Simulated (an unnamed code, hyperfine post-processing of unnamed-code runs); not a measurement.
# From spin density to shift: 31P in NaNiPO4

A spin-polarised calculation (DFT, r2SCAN, plane-wave PAW, default files (PAW set soft_2), collinear spin, scalar-relativistic; the unnamed code) with all Ni moments parallel (S = 1 each) puts a spin density ρ↑ − ρ↓ of 0.1759 e/Å³, counted along the moments, at one P nucleus (5 Ni through links of 95° (2), 126 to 129° (3) and 139° (1)). Take g = 2, spin-only moments and Θ = 0 K (a pure Curie law); γ/2π of 31P is 17.2515 MHz/T.

**Task.** Find the contact field, the hyperfine constant and the contact shift at 330 K and 360 K, supposing that the crystal is a paramagnet with these local moments at both.

1. A spin density ρ_s carries a moment density μB ρ_s, and the contact field is B_c = (2μ₀/3) μB ρ_s. For 1 e/Å³ that is 7.769 T, so B_c = 1.367 T.

2. With H = A S·I summed over the ions, A = γB_c/(2πS) = 17.2515 × 1.367 / 1 = 23.6 MHz.

3. In a field B0 the paramagnet reaches only a fraction of saturation, M/M_sat = g μB (S + 1) B0 / [3 k_B (T − Θ)]. At 330 K this is 2.7140e-03 per tesla, or 1.91 % at 7.05 T.

4. The shift is that fraction of B_c over B0, so B0 drops out: δ = 1.367 × 2.7140e-03 × 10⁶ = 3710 ppm at 330 K.

5. At 360 K it scales by (330 − Θ)/(360 − Θ) = 0.917, to 3400 ppm.

6. The sign says that the spin at the nucleus is parallel to the Ni moments, as where half-filled orbitals delocalise onto the site. Over this level and the 2 others of the session's ladder with the same moment and an open gap (any hybrids aside), the field runs from 1.31 to 1.39 T. Spin flips in this cell gave a rough Θ of -89 K, not relied on, which would scale the first shift by 0.79. Orbital and pseudocontact parts are not included.

The run (unnamed code, SCF and fields at the nuclei, r2SCAN, spin-polarised, NaNiPO4, 28 atoms, k-mesh 3×4×5, cutoff 500 eV) took 2.4 min on 4 threads of Arm Neoverse V1, shared host.

[Hosts, paths, dates, database ids (printed as entryN), source tags and the programs' standing remarks are cut or masked in the printed files.]
